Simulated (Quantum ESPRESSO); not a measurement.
# Bands by layer and vacuum level of the (001) face of SrAlSi (slab Sr3Al4Si4), part 6 of 6

How far below the vacuum do the levels of the (001) face of SrAlSi (slab Sr3Al4Si4) lie, and where along the normal do they sit?

Quantum ESPRESSO 7.5; DFT, PBEsol, plane waves, ultrasoft GBRV pseudopotentials, scalar-relativistic.

So far. Step 2 (The crystal that the slab is cut from): The run ends at a pressure of -1.45 GPa.

## 8. Maps in the surface zone

The bands are solved at chosen points on the fixed potential, and their plane-wave coefficients give each state's share by layer.

bands.in reads:

```
&control
  calculation = 'bands'
  prefix = 'pes'
  outdir = './tmp'
  pseudo_dir = './pp'
  verbosity = 'high'
/
&system
  ibrav = 0
  nat = 11
  ntyp = 3
  ecutwfc = 40.0
  ecutrho = 200.0
  occupations = 'smearing'
  nbnd = 39
  smearing = 'fd'
  degauss = 0.00367
/
&electrons
  conv_thr = 1.1e-08
  mixing_beta = 0.3
  electron_maxstep = 120
  mixing_mode = 'local-TF'
  diago_full_acc = .true.
/
ATOMIC_SPECIES
Al 26.9815 al_pbesol_v1.uspp.F.UPF
Si 28.0850 si_pbesol_v1.uspp.F.UPF
Sr 87.6200 sr_pbesol_v1.uspp.F.UPF
CELL_PARAMETERS angstrom
 4.249780360 0.000000000 0.000000000
 -2.124890180 3.680416030 0.000000000
 0.000000000 0.000000000 28.338487360
ATOMIC_POSITIONS crystal
Al 0.333333330 0.666666670 0.757076330
Si 0.666666670 0.333333330 0.746528960
Sr 0.000000000 0.000000000 0.670403460
Al 0.333333330 0.666666670 0.584328710
Si 0.666666670 0.333333330 0.584328710
Sr 0.000000000 0.000000000 0.500000000
Al 0.333333330 0.666666670 0.415671290
Si 0.666666670 0.333333330 0.415671290
Sr 0.000000000 0.000000000 0.329596540
Al 0.333333330 0.666666670 0.242923670
Si 0.666666670 0.333333330 0.253471040
K_POINTS crystal
121
 0.28439680 -0.26192870 0.00000000 1
 0.35595710 -0.29770880 0.00000000 1
 0.42751740 -0.33348900 0.00000000 1
 0.49907770 -0.36926910 0.00000000 1
 -0.42936190 -0.40504930 0.00000000 1
 -0.35780160 -0.44082950 0.00000000 1
 ! [... 113 more points ...]
 -0.07156030 0.03578020 0.00000000 1
 0.00000000 0.00000000 0.00000000 1
```

Started as:

```
> OMP_NUM_THREADS=1 mpirun -n 8 pw.x -nk 8 -in bands.in > bands.out
```

The program printed:

```text
[banner, memory and clock lines left out]
Program PWSCF v.7.5 starts

          URL

     Atomic positions and unit cell read from directory:
     ./tmp/pes.save/

     Message from routine setup:
     using ibrav=0 with symmetry is DISCOURAGED, use correct ibrav instead

     G-vector sticks info

     bravais-lattice index     =            0
     lattice parameter (alat)  =       8.0309  a.u.
     unit-cell volume          =    2991.1395 (a.u.)^3
     number of atoms/cell      =           11
     number of atomic types    =            3
     number of electrons       =        58.00
     number of Kohn-Sham states=           39
     kinetic-energy cutoff     =      40.0000  Ry
     charge density cutoff     =     200.0000  Ry
     Exchange-correlation= SLA  PW   PSX  PSC
                           (   1   4  10   8   0   0   0)

     celldm(1)=   8.030921  celldm(2)=   0.000000  celldm(3)=   0.000000
     celldm(4)=   0.000000  celldm(5)=   0.000000  celldm(6)=   0.000000

     crystal axes: (cart. coord. in units of alat)
               a(1) = (   1.000000   0.000000   0.000000 )
               a(2) = (  -0.500000   0.866025   0.000000 )
               a(3) = (   0.000000   0.000000   6.668224 )

     reciprocal axes: (cart. coord. in units 2 pi/alat)
               b(1) = (  1.000000  0.577351 -0.000000 )
               b(2) = (  0.000000  1.154701  0.000000 )
               b(3) = (  0.000000 -0.000000  0.149965 )

     PseudoPot. # 1 for Al read from file:
     ./pp/al_pbesol_v1.uspp.F.UPF
     Pseudo is Ultrasoft + core correction, Zval =  3.0
     Generated by new atomic code, or converted to UPF format
     Using radial grid of  893 points,  3 beta functions with:
                l(1) =   0
                l(2) =   1
                l(3) =   2
     Q(r) pseudized with  8 coefficients,  rinner =    0.900   0.900   0.900
                                                       0.900   0.900

     PseudoPot. # 2 for Si read from file:
     ./pp/si_pbesol_v1.uspp.F.UPF
     Pseudo is Ultrasoft + core correction, Zval =  4.0
     Generated by new atomic code, or converted to UPF format
     Using radial grid of  899 points,  6 beta functions with:
                l(1) =   0
                l(2) =   0
                l(3) =   1
                l(4) =   1
                l(5) =   2
                l(6) =   2
     Q(r) pseudized with  8 coefficients,  rinner =    0.900   0.900   0.900
                                                       0.900   0.900

     PseudoPot. # 3 for Sr read from file:
     ./pp/sr_pbesol_v1.uspp.F.UPF
     Pseudo is Ultrasoft + core correction, Zval = 10.0
     Generated by new atomic code, or converted to UPF format
     Using radial grid of  883 points,  6 beta functions with:
                l(1) =   0
                l(2) =   0
                l(3) =   1
                l(4) =   1
                l(5) =   2
                l(6) =   2
     Q(r) pseudized with  6 coefficients,  rinner =    1.400   1.400   1.400
                                                       1.400   1.400

     atomic species   valence    mass     pseudopotential
     Al                3.00    26.98150     Al( 1.00)
     Si                4.00    28.08500     Si( 1.00)
     Sr               10.00    87.62000     Sr( 1.00)

     12 Sym. Ops. (no inversion) found

                                    s                        frac. trans.

      isym =  1     identity

 cryst.   s( 1) = (     1          0          0      )
                  (     0          1          0      )
                  (     0          0          1      )

 cart.    s( 1) = (  1.0000000  0.0000000  0.0000000 )
                  (  0.0000000  1.0000000  0.0000000 )
                  (  0.0000000  0.0000000  1.0000000 )

      isym =  2     180 deg rotation - cart. axis [0,1,0]

 cryst.   s( 2) = (    -1          0          0      )
                  (     1          1          0      )
                  (     0          0         -1      )

 cart.    s( 2) = ( -1.0000000  0.0000000  0.0000000 )
                  (  0.0000000  1.0000000  0.0000000 )
                  (  0.0000000  0.0000000 -1.0000000 )

      isym =  3     120 deg rotation - cryst. axis [0,0,1]

 cryst.   s( 3) = (     0          1          0      )
                  (    -1         -1          0      )
                  (     0          0          1      )

 cart.    s( 3) = ( -0.5000000 -0.8660258  0.0000000 )
                  (  0.8660250 -0.5000000  0.0000000 )
                  (  0.0000000  0.0000000  1.0000000 )

      isym =  4     120 deg rotation - cryst. axis [0,0,-1]

 cryst.   s( 4) = (    -1         -1          0      )
                  (     1          0          0      )
                  (     0          0          1      )

 cart.    s( 4) = ( -0.5000000  0.8660258  0.0000000 )
                  ( -0.8660250 -0.5000000  0.0000000 )
                  (  0.0000000  0.0000000  1.0000000 )

      isym =  5     180 deg rotation - cryst. axis [1,-1,0]

 cryst.   s( 5) = (     0         -1          0      )
[...]
cart.    s( 5) = (  0.5000000 -0.8660258  0.0000000 )
[...]
isym =  6     180 deg rotation - cryst. axis [2,1,0]

 cryst.   s( 6) = (     1          1          0      )
[...]
cart.    s( 6) = (  0.5000000  0.8660258  0.0000000 )
[...]
isym =  7     inv. 180 deg rotation - cart. axis [0,0,1]

 cryst.   s( 7) = (     1          0          0      )
[...]
cart.    s( 7) = (  1.0000000  0.0000000  0.0000000 )
[...]
isym =  8     inv. 180 deg rotation - cart. axis [1,0,0]

 cryst.   s( 8) = (    -1          0          0      )
[...]
cart.    s( 8) = ( -1.0000000  0.0000000  0.0000000 )
[...]
isym =  9     inv.  60 deg rotation - cryst. axis [0,0,1]

 cryst.   s( 9) = (    -1         -1          0      )
[...]
cart.    s( 9) = ( -0.5000000  0.8660258  0.0000000 )
[...]
isym = 10     inv.  60 deg rotation - cryst. axis [0,0,-1]

 cryst.   s(10) = (     0          1          0      )
[...]
cart.    s(10) = ( -0.5000000 -0.8660258  0.0000000 )
[...]
isym = 11     inv. 180 deg rotation - cryst. axis [0,1,0]

 cryst.   s(11) = (     1          1          0      )
                  (     0         -1          0      )
                  (     0          0          1      )

 cart.    s(11) = (  0.5000000  0.8660258  0.0000000 )
                  (  0.8660250 -0.5000000  0.0000000 )
                  (  0.0000000  0.0000000  1.0000000 )

[...]
-1.8864  -1.7584  -1.1089  -1.0744  -0.6936  -0.1020   0.2753   0.3568
     0.7936   1.0011   1.1016   1.1147   2.3757   2.7399   2.7910   3.6342
     3.9606   4.0689   4.1263   4.6385   4.8622   5.3025   5.4559

          k = 0.3560-0.1383 0.0000 ( 12790 PWs)   bands (ev):

   -32.9939 -32.8769 -32.8769 -15.1421 -15.1151 -15.0108 -15.0101 -15.0069
   -15.0054 -15.0043 -14.8979 -14.8978  -6.3218  -6.2142  -5.5272  -5.5264
    -2.4866  -2.3521  -1.6780  -1.6663  -0.3748  -0.0367   0.0601   0.1899
     0.8074   0.8088   1.0642   1.1851   2.2297   2.5078   2.6146   3.4324
     3.9328   4.0081   4.1834   4.5253   4.5282   5.3450   5.7307

          k = 0.4275-0.1383 0.0000 ( 12800 PWs)   bands (ev):

   -32.9923 -32.8752 -32.8752 -15.1381 -15.1342 -15.0324 -15.0322 -15.0177
   -15.0012 -14.9982 -14.9102 -14.9102  -6.0033  -5.9511  -5.2425  -5.2424
    -3.0001  -2.8581  -2.1813  -2.1741  -0.3355  -0.3271   0.0055   0.3948
     0.4952   0.5379   1.3139   1.3662   1.9346   2.4499   2.5708   3.4084
     3.8206   4.0703   4.1140   4.1696   4.8818   5.5268   5.9108

          k = 0.4991-0.1383 0.0000 ( 12796 PWs)   bands (ev):

   -32.9911 -32.8740 -32.8740 -15.1498 -15.1285 -15.0443 -15.0440 -15.0314
   -14.9958 -14.9931 -14.9241 -14.9240  -5.7110  -5.7097  -4.9773  -4.9773
    -3.3753  -3.2310  -2.5543  -2.5500  -0.7027  -0.6367   0.1289   0.1492
     0.3988   0.6874   1.4721   1.5629   1.7344   2.2440   2.7243   3.5585
     3.6814   3.7436   4.3198   4.4613   5.2382   5.7350   5.8206

          k =-0.4294-0.7156 0.0000 ( 12804 PWs)   bands (ev):

[...]
3.7950   4.0467   4.5962   4.8380   5.4240   5.6497   5.8855

          k =-0.3578-0.7156 0.0000 ( 12794 PWs)   bands (ev):

[...]
4.0722   4.5130   4.8726   5.2444   5.2701   5.5783   5.8082

          k =-0.2862-0.7156 0.0000 ( 12813 PWs)   bands (ev):

[...]
4.2324   4.9127   5.0424   5.1107   5.4883   5.7146   5.7446

          k =-0.2147 0.4391 0.0000 ( 12801 PWs)   bands (ev):

[...]
4.0626   4.6686   5.0261   5.1618   5.2868   5.5951   5.6557

          k =-0.1431 0.4391 0.0000 ( 12801 PWs)   bands (ev):

[...]
3.9162   3.9937   4.5390   4.6426   4.9085   5.5058   5.7479

          k =-0.0716 0.4391 0.0000 ( 12797 PWs)   bands (ev):

[...]
3.7459   3.9818   3.9846   4.1562   4.8968   5.5385   5.9528

          k = 0.0000 0.4391 0.0000 ( 12822 PWs)   bands (ev):

[...]
3.5371   3.6999   3.8651   4.2973   4.9473   5.5478   5.8693

          k = 0.2844-0.0667 0.0000 ( 12776 PWs)   bands (ev):

[...]
4.0600   4.2493   4.3628   4.6647   4.8748   5.1711   5.2729

          k = 0.3560-0.0667 0.0000 ( 12768 PWs)   bands (ev):

[...]
4.1368   4.3975   4.5173   4.5819   4.6187   5.1936   5.5251

          k = 0.4275-0.0667 0.0000 ( 12801 PWs)   bands (ev):

[...]
3.9834   4.1588   4.7161   4.7784   4.8448   5.4084   5.6499

          k = 0.4991-0.0667 0.0000 ( 12819 PWs)   bands (ev):

[...]
4.0192   4.4372   4.9206   5.0857   5.1332   5.6001   5.6229

          k =-0.4294-0.6440 0.0000 ( 12792 PWs)   bands (ev):

[...]
4.2651   4.8409   4.9320   5.2143   5.4983   5.6542   5.7994

          k =-0.3578-0.6440 0.0000 ( 12788 PWs)   bands (ev):

[...]
k =-0.2862-0.6440 0.0000 ( 12790 PWs)   bands (ev):

[...]
k =-0.2147-0.6440 0.0000 ( 12796 PWs)   bands (ev):

[...]
k =-0.1431-0.6440 0.0000 ( 12798 PWs)   bands (ev):

[...]
k =-0.0716 0.5107 0.0000 ( 12767 PWs)   bands (ev):

[...]
k = 0.0000 0.5107 0.0000 ( 12802 PWs)   bands (ev):

[...]
k = 0.2844 0.0049 0.0000 ( 12767 PWs)   bands (ev):

[...]
k = 0.3560 0.0049 0.0000 ( 12782 PWs)   bands (ev):

[...]
k = 0.4275 0.0049 0.0000 ( 12798 PWs)   bands (ev):

[...]
k = 0.4991 0.0049 0.0000 ( 12796 PWs)   bands (ev):

[...]
k =-0.4294-0.5725 0.0000 ( 12780 PWs)   bands (ev):

[...]
k =-0.3578-0.5725 0.0000 ( 12782 PWs)   bands (ev):

[...]
k =-0.2862-0.5725 0.0000 ( 12784 PWs)   bands (ev):

[...]
k =-0.2147-0.5725 0.0000 ( 12796 PWs)   bands (ev):

[...]
k =-0.1431-0.5725 0.0000 ( 12806 PWs)   bands (ev):

[...]
k =-0.0716-0.5725 0.0000 ( 12780 PWs)   bands (ev):

[...]
k = 0.0000-0.5725 0.0000 ( 12808 PWs)   bands (ev):

[...]
k = 0.2844 0.0764 0.0000 ( 12781 PWs)   bands (ev):

[...]
k = 0.3560 0.0764 0.0000 ( 12774 PWs)   bands (ev):

[...]
k = 0.4275 0.0764 0.0000 ( 12803 PWs)   bands (ev):

[...]
k = 0.4991 0.0764 0.0000 ( 12807 PWs)   bands (ev):

[...]
k =-0.4294-0.5009 0.0000 ( 12804 PWs)   bands (ev):

[...]
k =-0.3578-0.5009 0.0000 ( 12790 PWs)   bands (ev):

[...]
k = 0.0000-0.5009 0.0000 ( 12802 PWs)   bands (ev):

[...]
k = 0.2844 0.1480 0.0000 ( 12772 PWs)   bands (ev):

[...]
k = 0.3560 0.1480 0.0000 ( 12788 PWs)   bands (ev):

[...]
k = 0.4275 0.1480 0.0000 ( 12802 PWs)   bands (ev):

[...]
k = 0.4991 0.1480 0.0000 ( 12793 PWs)   bands (ev):

[...]
k =-0.2862-0.4294 0.0000 ( 12811 PWs)   bands (ev):

[...]
k =-0.2147-0.4294 0.0000 ( 12807 PWs)   bands (ev):

[...]
k =-0.1431-0.4294 0.0000 ( 12807 PWs)   bands (ev):

[...]
k =-0.0716-0.4294 0.0000 ( 12796 PWs)   bands (ev):

[...]
k = 0.0000-0.4294 0.0000 ( 12818 PWs)   bands (ev):

[...]
3.5725   3.7174   3.9046   4.3442   4.8826   5.5496   5.8110

          k = 0.2844 0.2195 0.0000 ( 12798 PWs)   bands (ev):

[...]
3.9414   4.0070   4.2485   4.4596   4.6739   5.2928   5.6402

          k = 0.3560 0.2195 0.0000 ( 12812 PWs)   bands (ev):

[...]
3.6209   3.7479   3.9559   4.3966   4.8070   5.5459   5.7539

          k = 0.4275 0.2195 0.0000 ( 12814 PWs)   bands (ev):

[...]
3.4097   3.6702   3.7480   4.1108   5.2159   5.5485   6.0752

          k = 0.4991 0.2195 0.0000 ( 12792 PWs)   bands (ev):

[...]
3.3180   3.7319   3.7639   3.9192   5.5479   5.6220   5.9107

          k =-0.4294-0.3578 0.0000 ( 12786 PWs)   bands (ev):

[...]
3.4286   3.6834   3.9846   4.1057   5.5306   5.7427   5.8266

          k =-0.3578-0.3578 0.0000 ( 12805 PWs)   bands (ev):

[...]
-3.3089  -3.1714  -2.4934  -2.4894  -0.6964  -0.6298   0.1236   0.1547
     0.3549   0.6579   1.4756   1.5386   1.7516   2.2823   2.7565   3.5899
     3.7232   3.7834   4.3466   4.4809   5.1671   5.6943   5.8205

          k =-0.2862-0.3578 0.0000 ( 12807 PWs)   bands (ev):

   -32.9920 -32.8749 -32.8749 -15.1327 -15.1299 -15.0330 -15.0241 -15.0239
   -14.9997 -14.9968 -14.9258 -14.9257  -5.9518  -5.9011  -5.1912  -5.1912
    -2.9128  -2.8301  -2.1404  -2.1395  -0.8415  -0.7296  -0.0713   0.0429
     0.1958   0.5219   1.3849   1.4474   1.9766   2.5004   3.1455   3.8076
     3.9612   4.2032   4.7778   4.8799   4.9357   5.4863   5.6483

          k =-0.2147-0.3578 0.0000 ( 12798 PWs)   bands (ev):

   -32.9929 -32.8758 -32.8758 -15.1371 -15.1152 -15.0282 -15.0096 -15.0095
   -15.0035 -15.0004 -14.9209 -14.9209  -6.1471  -6.0628  -5.3667  -5.3664
[... further rows ...]
```

Elapsed: 3.2 min, on 8 MPI ranks of Arm Neoverse V2, shared host; 25 min of CPU time.

A(k, E = +0.00 eV), top over kx and ky. Zero: Fermi level; centre [0, 0, 0]; axes [1, 0, 0], [0, 1, 0].

Ten even steps from '0' (0.05 eV⁻¹) to '9' (1.81 eV⁻¹):
```
021722421262124227120
000411125828521114000
001311112515211113100
000511127939721115000
112622510252015226211
156337021111120733651
143135100000001531341
073465100000001564370
522611000000000116225
111500000000000005111
111410000010000014111
111500000000000005111
522611000000000116225
073465100000001564370
143135100000001531341
156337021111120733651
112622510252015226211
000511127939721115000
001311112515211113100
000411125828521114000
021722421262124227120
```
Columns: kx (Å⁻¹) from -1.06 to 1.06; rows upwards: ky (Å⁻¹) from -1.06 to 1.06.

A(k, E = -0.50 eV), top over kx and ky. Zero: Fermi level; centre [0, 0, 0]; axes [1, 0, 0], [0, 1, 0].

Ten even steps from '_' (0.07 eV⁻¹) to '@' (3.93 eV⁻¹):
```
______--**##++..__________..++##**--______
______::**::--%%==::..::==%%--::**::______
______::++..::++**--..--**++::..++::______
______::##--==%%--::..::--%%==--##::______
______--**##==..__________..==##**--______
____..::==--__________________--==::..____
____......______________________......____
__--==::..______________________..::==--__
==##**--____________::____________--**##==
==::**--________..%%@@%%..________--**::==
::..++::________..@@##@@..________::++..::
==::**--________..%%@@%%..________--**::==
==##**--____________::____________--**##==
__--==::..______________________..::==--__
____......______________________......____
____..::==--__________________--==::..____
______--**##==..__________..==##**--______
______::##--==%%--::..::--%%==--##::______
______::++..::++**--..--**++::..++::______
______::**::--%%==::..::==%%--::**::______
______--**##++..__________..++##**--______
```
Columns: kx (Å⁻¹) from -1.06 to 1.06; rows upwards: ky (Å⁻¹) from -1.06 to 1.06.

Levels are drawn here with a half width of 0.08 eV, so heights of A(k,E) don't compare between steps with other widths.

In the map at +0.00 eV the intensity peaks 0.75 Å⁻¹ from the map's centre (the map runs past the first zone), and 30 % of the points pass 30 % of that peak; the grid step of 0.11 Å⁻¹ is coarse against sharp contours.

## 9. Outcome

| Quantity | Value |
| --- | --- |
| work function | 4.60 eV |
| states held at the top | -0.25 eV at K (46 % on each face); -0.29 eV at K (47 % on each face); -0.39 eV at Γ (48 % on each face); -0.40 eV at Γ (49 % on each face) |

What this shows: The Fermi level of the (001) face of SrAlSi (slab Sr3Al4Si4) lies 4.60 eV below the vacuum. 13 levels of weight over 0.3 between −3.0 and 2.6 eV at the labelled points keep to the outer layers (over 36 % in the top region, under 6 % in the middle), as surface states do (in so thin a slab a quantum-well level with a node in the middle can look the same); of these the nearest to the zero is at -0.25 eV (K). The structure comes from a computed Materials Project entry, not from a measurement. Small or evenly spaced maxima in the DOS and spectra can be ripples of the k-mesh or the slab's few quantum-well levels.

[Logs are printed without paths, hosts, clocks, repeated set-up lines and the standing remarks that a program may print on its own settings, such as how far it seeks lower states.]

[Hosts, paths, dates, database ids (printed as entryN), source tags and the programs' standing remarks are cut or masked in the printed files.]

[Maps of the electrostatic potential energy from the unnamed code leave out the sawtooth potential of an applied field or a dipole correction, so their vacuum need not be flat; work functions include it.]
